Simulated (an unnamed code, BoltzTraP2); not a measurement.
# How the level of theory moves the band edges of TiO2

Wanted: gap, extrema and masses of TiO2 under several levels of theory at one cell.

Method: DFT PBEsol, scalar-relativistic, plane waves, PAW, in the first sound run; inputs show where later runs differ, in the unnamed code.

This is a report of a sequence of runs, with most program output left out.

**1. Set-up**

It takes space group P4_2/mnm (No. 136, tetragonal). Conventional cell: a = 4.592 Å, b = 4.592 Å, c = 2.957 Å, α = 90.00°, β = 90.00°, γ = 90.00°. Nearest to Ti lie 6 O at 1.95 to 1.98 Å. Nearest to O lie 3 Ti at 1.95 to 1.98 Å. Farther neighbours and most contacts between anions are not listed.

Coordinates:

```cif
data_structure
_symmetry_space_group_name_H-M 'P4_2/mnm'
_symmetry_Int_Tables_number 136
_cell_length_a 4.5922
_cell_length_b 4.5922
_cell_length_c 2.9574
_cell_angle_alpha 90.000
_cell_angle_beta 90.000
_cell_angle_gamma 90.000
_cell_volume 62.37
loop_
_atom_site_label
_atom_site_type_symbol
_atom_site_symmetry_multiplicity
_atom_site_Wyckoff_symbol
_atom_site_fract_x
_atom_site_fract_y
_atom_site_fract_z
_atom_site_occupancy
Ti1 Ti 2 a 0.00000 0.00000 0.00000 1
O1 O 4 f 0.30496 0.30496 0.00000 1
```

**2. The cell as tabulated**

The cell keeps its given size, so that the results do not carry the functional's error in volume. The ions relax in it.

input.yaml

```yaml
crystal:
  lattice:
    - [4.5922, 0.0, 0.0]
    - [0.0, 4.5922, 0.0]
    - [0.0, 0.0, 2.9574]
  atoms:
    - { symbol: Ti, position: [0.0, 0.0, 0.0] }
    - { symbol: Ti, position: [0.5, 0.5, 0.5] }
    - { symbol: O, position: [0.30496, 0.30496, 0.0] }
    - { symbol: O, position: [0.19504, 0.80496, 0.5] }
    - { symbol: O, position: [0.69504, 0.69504, 0.0] }
    - { symbol: O, position: [0.80496, 0.19504, 0.5] }
kpoints:
  mp_grid: { grid: [6, 6, 10] }
hamiltonian:
  xc: pbesol
scf:
  occupations: { method: gaussian, width: 0.02 }
output:
  forces: true
  stress: true
  eigenvalues: true
  populations: true
relax:
  adjacent_minimum: "off"
  f_tol: 0.001
  max_steps: 60
```

Command:

```sh
$ dft run input.yaml --threads 4 --pin off --max-ram 16384MiB --backend cpu --events-out ev --progress --plain --runs-dir out
```

Wall time 5.7 s (4 threads of Arm Neoverse V1, shared host); peak memory 0.42 GiB.

Hardly anything moved in the relaxation; the energy changed by under 0.2 meV an atom.

This step gave:

```yaml
free_energy: -7199.6034 eV
pressure: -1.780 GPa
energy_per_atom: -1199.9339 eV
volume_per_atom: 10.39 Å³
vbm_k: 0, 0, 0
cbm_k: 0, 0, 0
gap_on_the_ground_state_mesh: 1.854 eV
direct_gap_on_the_ground_state_mesh: 1.854 eV
```

**3. Curvature at the band edges**

The curvature is taken from levels at small steps around each extremum, in 13 directions and at two step lengths.

input.yaml

```yaml
crystal:
  lattice:
    - [4.5922, 0.0, 0.0]
    - [0.0, 4.5922, 0.0]
    - [0.0, 0.0, 2.9574]
  atoms:
    - { symbol: Ti, position: [0.0, 0.0, 0.0] }
    - { symbol: Ti, position: [0.5, 0.5, 0.5] }
    - { symbol: O, position: [0.304718108, 0.304718108, 0.0] }
    - { symbol: O, position: [0.195281892, 0.804718108, 0.5] }
    - { symbol: O, position: [0.695281892, 0.695281892, 0.0] }
    - { symbol: O, position: [0.804718108, 0.195281892, 0.5] }
kpoints:
  mp_grid: { grid: [6, 6, 10] }
hamiltonian:
  xc: pbesol
scf:
  occupations: { method: gaussian, width: 0.01 }
  n_extra_bands: 12
output:
  eigenvalues: true
  eigenstates:
    kpoints:
      - [0.0, 0.0, 0.0]
      - [0.005846971, 0.0, 0.0]
      - [0.0, 0.005846971, 0.0]
      - [0.0, 0.0, 0.003765479]
      - [0.004134433, 0.004134433, 0.0]
      - [0.004134433, -0.004134433, 0.0]
      - [0.004134433, 0.0, 0.002662595]
      - [0.004134433, 0.0, -0.002662595]
      [... 204 more points cut here ...]
checkpoint:
  read: start.run
  write: ck
  compress: false
  write_wavefunctions: false
  write_every: 100000
```

The job ended after 5.1 s (4 threads; peak memory 0.47 GiB; 19 s of CPU time).

Numbers from this step:

- gap: 1.854 eV
- least direct gap at the extrema: 1.854 eV

Principal masses from central differences at 0.008 and 0.03 1/Å; none where several bands meet, where no mass tensor could be fitted or where the gap at the point is too small for a parabola. Band extrema:

| band | point | k1 | k2 | k3 | valleys in the zone | degeneracy | E - E_VBM (eV) | direct gap there (eV) | m1 (m_e) | m2 (m_e) | m3 (m_e) | DOS mass of one valley (m_e) | conductivity mass (m_e) | non-parabolicity (1/eV) |
| --- | --- | --- | --- | --- | --- | --- | --- | --- | --- | --- | --- | --- | --- | --- |
| conduction | Γ | 0 | 0 | 0 | 1 | 1 | 1.854 | 1.854 | 0.549 | 1.14 | 1.14 | 0.891 | 0.837 | - |
| conduction | R | 0 | -0.5 | -0.5 | 2 | 2 | 1.885 | 2.934 | - | - | - | - | - | - |
| conduction | M | -0.5 | -0.5 | 0 | 1 | 2 | 1.894 | 2.962 | - | - | - | - | - | - |
| valence | Γ | 0 | 0 | 0 | 1 | 1 | 0 | 1.854 | 2.5 | 2.5 | 4.27 | 2.99 | 2.9 | - |

The refined gap is 1.854 eV, within a few meV of the value on the ground-state mesh.

**4. Ground state, PBE with spin–orbit coupling**

This step: DFT PBE, spin-orbit coupling, plane waves, PAW (unnamed code).

input.yaml, the sections that differ from step 3:

```yaml
hamiltonian:
  xc: pbe
  pseudopotentials: { kind: paw_fr }
scf:
  occupations: { method: gaussian, width: 0.01 }
output:
  forces: true
  stress: true
  eigenvalues: true
  populations: true
magnetization:
  noncollinear: true
  spin_orbit: true
# crystal, kpoints: as in step 3
# checkpoint: removed
```

Elapsed: 13 s, on 4 threads; peak memory 0.79 GiB.

Numbers from this step:

```
free energy                         : -7277.4261 eV
pressure                            : 5.306 GPa
energy per atom                     : -1212.9044 eV
gap on the ground-state mesh        : 1.889 eV
direct gap on the ground-state mesh : 1.889 eV
```

For the gap on the ground-state mesh, step 3 gave 1.85 eV; this run, with PBE spin-orbit and other band count, gives 1.89 eV.

**5. Effective masses, PBE with spin–orbit coupling**

input.yaml, the sections that differ from step 4:

```yaml
scf:
  occupations: { method: gaussian, width: 0.01 }
  n_extra_bands: 24
output:
  eigenvalues: true
  eigenstates:
    kpoints:
      - [0.0, 0.0, 0.0]
      - [0.005846971, 0.0, 0.0]
      - [0.0, 0.005846971, 0.0]
      - [0.0, 0.0, 0.003765479]
      - [0.004134433, 0.004134433, 0.0]
      - [0.004134433, -0.004134433, 0.0]
      - [0.004134433, 0.0, 0.002662595]
      - [0.004134433, 0.0, -0.002662595]
      [... 204 more points cut here ...]
checkpoint:
  read: start.run
  write: ck
  compress: false
  write_wavefunctions: false
  write_every: 100000
# crystal, kpoints, hamiltonian, magnetization: as in step 4
```

Elapsed: 75 s, on 4 threads; peak memory 1.2 GiB; 5 min of CPU time.

Numbers from this step:

| Property | Result |
| --- | --- |
| gap | 1.889 eV |
| valence splittings | 0.4304, 0.4572 eV below the top, at the valence-band maximum |
| least direct gap at the extrema | 1.889 eV |

Principal masses from central differences at 0.008 and 0.03 1/Å; none where several bands meet, where no mass tensor could be fitted or where the gap at the point is too small for a parabola. Band extrema:

| band | point | k1 | k2 | k3 | valleys in the zone | degeneracy | E - E_VBM (eV) | direct gap there (eV) | m1 (m_e) | m2 (m_e) | m3 (m_e) | DOS mass of one valley (m_e) | conductivity mass (m_e) | non-parabolicity (1/eV) |
| --- | --- | --- | --- | --- | --- | --- | --- | --- | --- | --- | --- | --- | --- | --- |
| conduction | Γ | 0 | 0 | 0 | 1 | 2 | 1.889 | 1.889 | 0.567 | 1.15 | 1.15 | 0.91 | 0.857 | - |
| conduction | R | 0 | -0.5 | -0.5 | 2 | 2 | 1.923 | 2.953 | 0.677 | 1.21 | 1.64 | 1.1 | 1.03 | - |
| conduction | M | -0.5 | -0.5 | 0 | 1 | 4 | 1.929 | 2.983 | - | - | - | - | - | - |
| valence | Γ | 0 | 0 | 0 | 1 | 2 | 0 | 1.889 | 2.55 | 2.55 | 4.31 | 3.03 | 2.95 | - |

The gap goes from 1.85 eV at the first level to 1.89 eV.

**6. Ground state, BLYP**

This step: DFT BLYP, scalar-relativistic, plane waves, PAW (unnamed code).

input.yaml, the sections that differ from step 5:

```yaml
hamiltonian:
  xc: blyp
scf:
  occupations: { method: gaussian, width: 0.01 }
output:
  forces: true
  stress: true
  eigenvalues: true
  populations: true
# crystal, kpoints: as in step 5
# magnetization: removed
# checkpoint: removed
```

Wall time 2 s (4 threads); peak memory 0.41 GiB.

This step gave:

```yaml
free_energy: -7298.1339 eV
pressure: 10.99 GPa
energy_per_atom: -1216.3557 eV
gap_on_the_ground_state_mesh: 1.886 eV
direct_gap_on_the_ground_state_mesh: 1.886 eV
```

For the gap on the ground-state mesh, step 3 gave 1.85 eV; this run, with BLYP and other band count, gives 1.89 eV.

**7. Curvature at the band edges, BLYP**

The geometry of step 3 again, with the functional changed.

input.yaml, the sections that differ from step 6:

```yaml
scf:
  occupations: { method: gaussian, width: 0.01 }
  n_extra_bands: 12
output:
  eigenvalues: true
  eigenstates:
    kpoints:
      - [0.0, 0.0, 0.0]
      - [0.005846971, 0.0, 0.0]
      - [0.0, 0.005846971, 0.0]
      - [0.0, 0.0, 0.003765479]
      - [0.004134433, 0.004134433, 0.0]
      - [0.004134433, -0.004134433, 0.0]
      - [0.004134433, 0.0, 0.002662595]
      - [0.004134433, 0.0, -0.002662595]
      [... 204 more points cut here ...]
checkpoint:
  read: start.run
  write: ck
  compress: false
  write_wavefunctions: false
  write_every: 100000
# crystal, kpoints, hamiltonian: as in step 6
```

Total energies of two functionals don't compare.

It took 5.1 s on 4 threads; peak memory 0.47 GiB.

Numbers from this step:

```yaml
gap: 1.886 eV
least_direct_gap_at_the_extrema: 1.886 eV
```

Principal masses from central differences at 0.008 and 0.03 1/Å; none where several bands meet, where no mass tensor could be fitted or where the gap at the point is too small for a parabola. Band extrema:

| band | point | k1 | k2 | k3 | valleys in the zone | degeneracy | E - E_VBM (eV) | direct gap there (eV) | m1 (m_e) | m2 (m_e) | m3 (m_e) | DOS mass of one valley (m_e) | conductivity mass (m_e) | non-parabolicity (1/eV) |
| --- | --- | --- | --- | --- | --- | --- | --- | --- | --- | --- | --- | --- | --- | --- |
| conduction | Γ | 0 | 0 | 0 | 1 | 1 | 1.886 | 1.886 | 0.575 | 1.18 | 1.18 | 0.928 | 0.873 | - |
| conduction | R | 0 | -0.5 | -0.5 | 2 | 2 | 1.927 | 2.948 | - | - | - | - | - | - |
| conduction | M | -0.5 | -0.5 | 0 | 1 | 2 | 1.928 | 2.974 | - | - | - | - | - | - |
| valence | Γ | 0 | 0 | 0 | 1 | 1 | 0 | 1.886 | 2.66 | 2.66 | 4.46 | 3.16 | 3.07 | - |

The gap goes from 1.85 eV at the first level to 1.89 eV.

**8. Ground state, r2SCAN**

The same cell under r2SCAN, with the cutoff that its files recommend.

This step: DFT r2SCAN, scalar-relativistic, plane waves, PAW (unnamed code).

input.yaml, the sections that differ from step 7:

```yaml
hamiltonian:
  xc: r2scan
scf:
  occupations: { method: gaussian, width: 0.01 }
output:
  forces: true
  stress: true
  eigenvalues: true
  populations: true
  write_density: true
  write_potential: true
  elf: true
  volumetric_format: npy
# crystal, kpoints: as in step 7
# checkpoint: removed
```

The job ended after 5.5 s (4 threads; peak memory 0.56 GiB).

Numbers from this step:

```
free energy                         : -7292.5777 eV
pressure                            : 0.1187 GPa
energy per atom                     : -1215.4296 eV
gap on the ground-state mesh        : 2.222 eV
direct gap on the ground-state mesh : 2.222 eV
```

Between step 6 and this run (r2SCAN and cutoff 500 eV) the value for the gap on the ground-state mesh moves from 1.89 eV to 2.22 eV.

**9. Curvature at the band edges, r2SCAN**

Against step 7, at the same geometry, the functional and the cutoff change.

input.yaml, the sections that differ from step 8:

```yaml
scf:
  occupations: { method: gaussian, width: 0.01 }
  n_extra_bands: 12
output:
  eigenvalues: true
  eigenstates:
    kpoints:
      - [0.0, 0.0, 0.0]
      - [0.005846971, 0.0, 0.0]
      - [0.0, 0.005846971, 0.0]
      - [0.0, 0.0, 0.003765479]
      - [0.004134433, 0.004134433, 0.0]
      - [0.004134433, -0.004134433, 0.0]
      - [0.004134433, 0.0, 0.002662595]
      - [0.004134433, 0.0, -0.002662595]
      [... 204 more points cut here ...]
checkpoint:
  read: start.run
  write: ck
  compress: false
  write_wavefunctions: false
  write_every: 100000
# crystal, kpoints, hamiltonian: as in step 8
```

The cutoff isn't typed and follows the default for these files.

Elapsed: 10 s, on 4 threads; peak memory 0.61 GiB.

This step gave:

```
gap                             : 2.222 eV
least direct gap at the extrema : 2.222 eV
```

Principal masses from central differences at 0.008 and 0.03 1/Å; none where several bands meet, where no mass tensor could be fitted or where the gap at the point is too small for a parabola. Band extrema:

| band | point | k1 | k2 | k3 | valleys in the zone | degeneracy | E - E_VBM (eV) | direct gap there (eV) | m1 (m_e) | m2 (m_e) | m3 (m_e) | DOS mass of one valley (m_e) | conductivity mass (m_e) | non-parabolicity (1/eV) |
| --- | --- | --- | --- | --- | --- | --- | --- | --- | --- | --- | --- | --- | --- | --- |
| conduction | Γ | 0 | 0 | 0 | 1 | 1 | 2.222 | 2.222 | 0.585 | 1.18 | 1.18 | 0.935 | 0.882 | - |
| conduction | M | -0.5 | -0.5 | 0 | 1 | 2 | 2.264 | 3.37 | - | - | - | - | - | - |
| conduction | R | 0 | -0.5 | -0.5 | 2 | 2 | 2.27 | 3.357 | - | - | - | - | - | - |
| valence | Γ | 0 | 0 | 0 | 1 | 1 | 0 | 2.222 | 2.24 | 2.24 | 3.57 | 2.62 | 2.56 | - |

The gap goes from 1.85 eV at the first level to 2.22 eV.

**10. Ground state, PBE**

The same cell under PBE, so that only the level of theory changes.

This step: DFT PBE, scalar-relativistic, plane waves, PAW (unnamed code).

input.yaml, the sections that differ from step 9:

```yaml
hamiltonian:
  xc: pbe
scf:
  occupations: { method: gaussian, width: 0.01 }
output:
  forces: true
  stress: true
  eigenvalues: true
  populations: true
# crystal, kpoints: as in step 9
# checkpoint: removed
```

It took 1.8 s on 4 threads; peak memory 0.41 GiB.

This step gave:

| Property | Result |
| --- | --- |
| free energy | -7277.2796 eV |
| pressure | 5.306 GPa |
| energy per atom | -1212.8799 eV |
| gap on the ground-state mesh | 1.889 eV |
| direct gap on the ground-state mesh | 1.889 eV |

Against step 6 (now PBE), the gap on the ground-state mesh stays at 1.89 eV and the pressure goes from 11.0 GPa to 5.31 GPa.

(Continued in part 2 of 2.)

[Launcher and loader lines and one remark on files are left out of these logs.]

[Logs are printed without paths, hosts, clocks, repeated set-up lines and the standing remarks that a program may print on its own settings, such as how far it seeks lower states.]

[Hosts, paths, dates, database ids (printed as entryN), source tags and the programs' standing remarks are cut or masked in the printed files.]
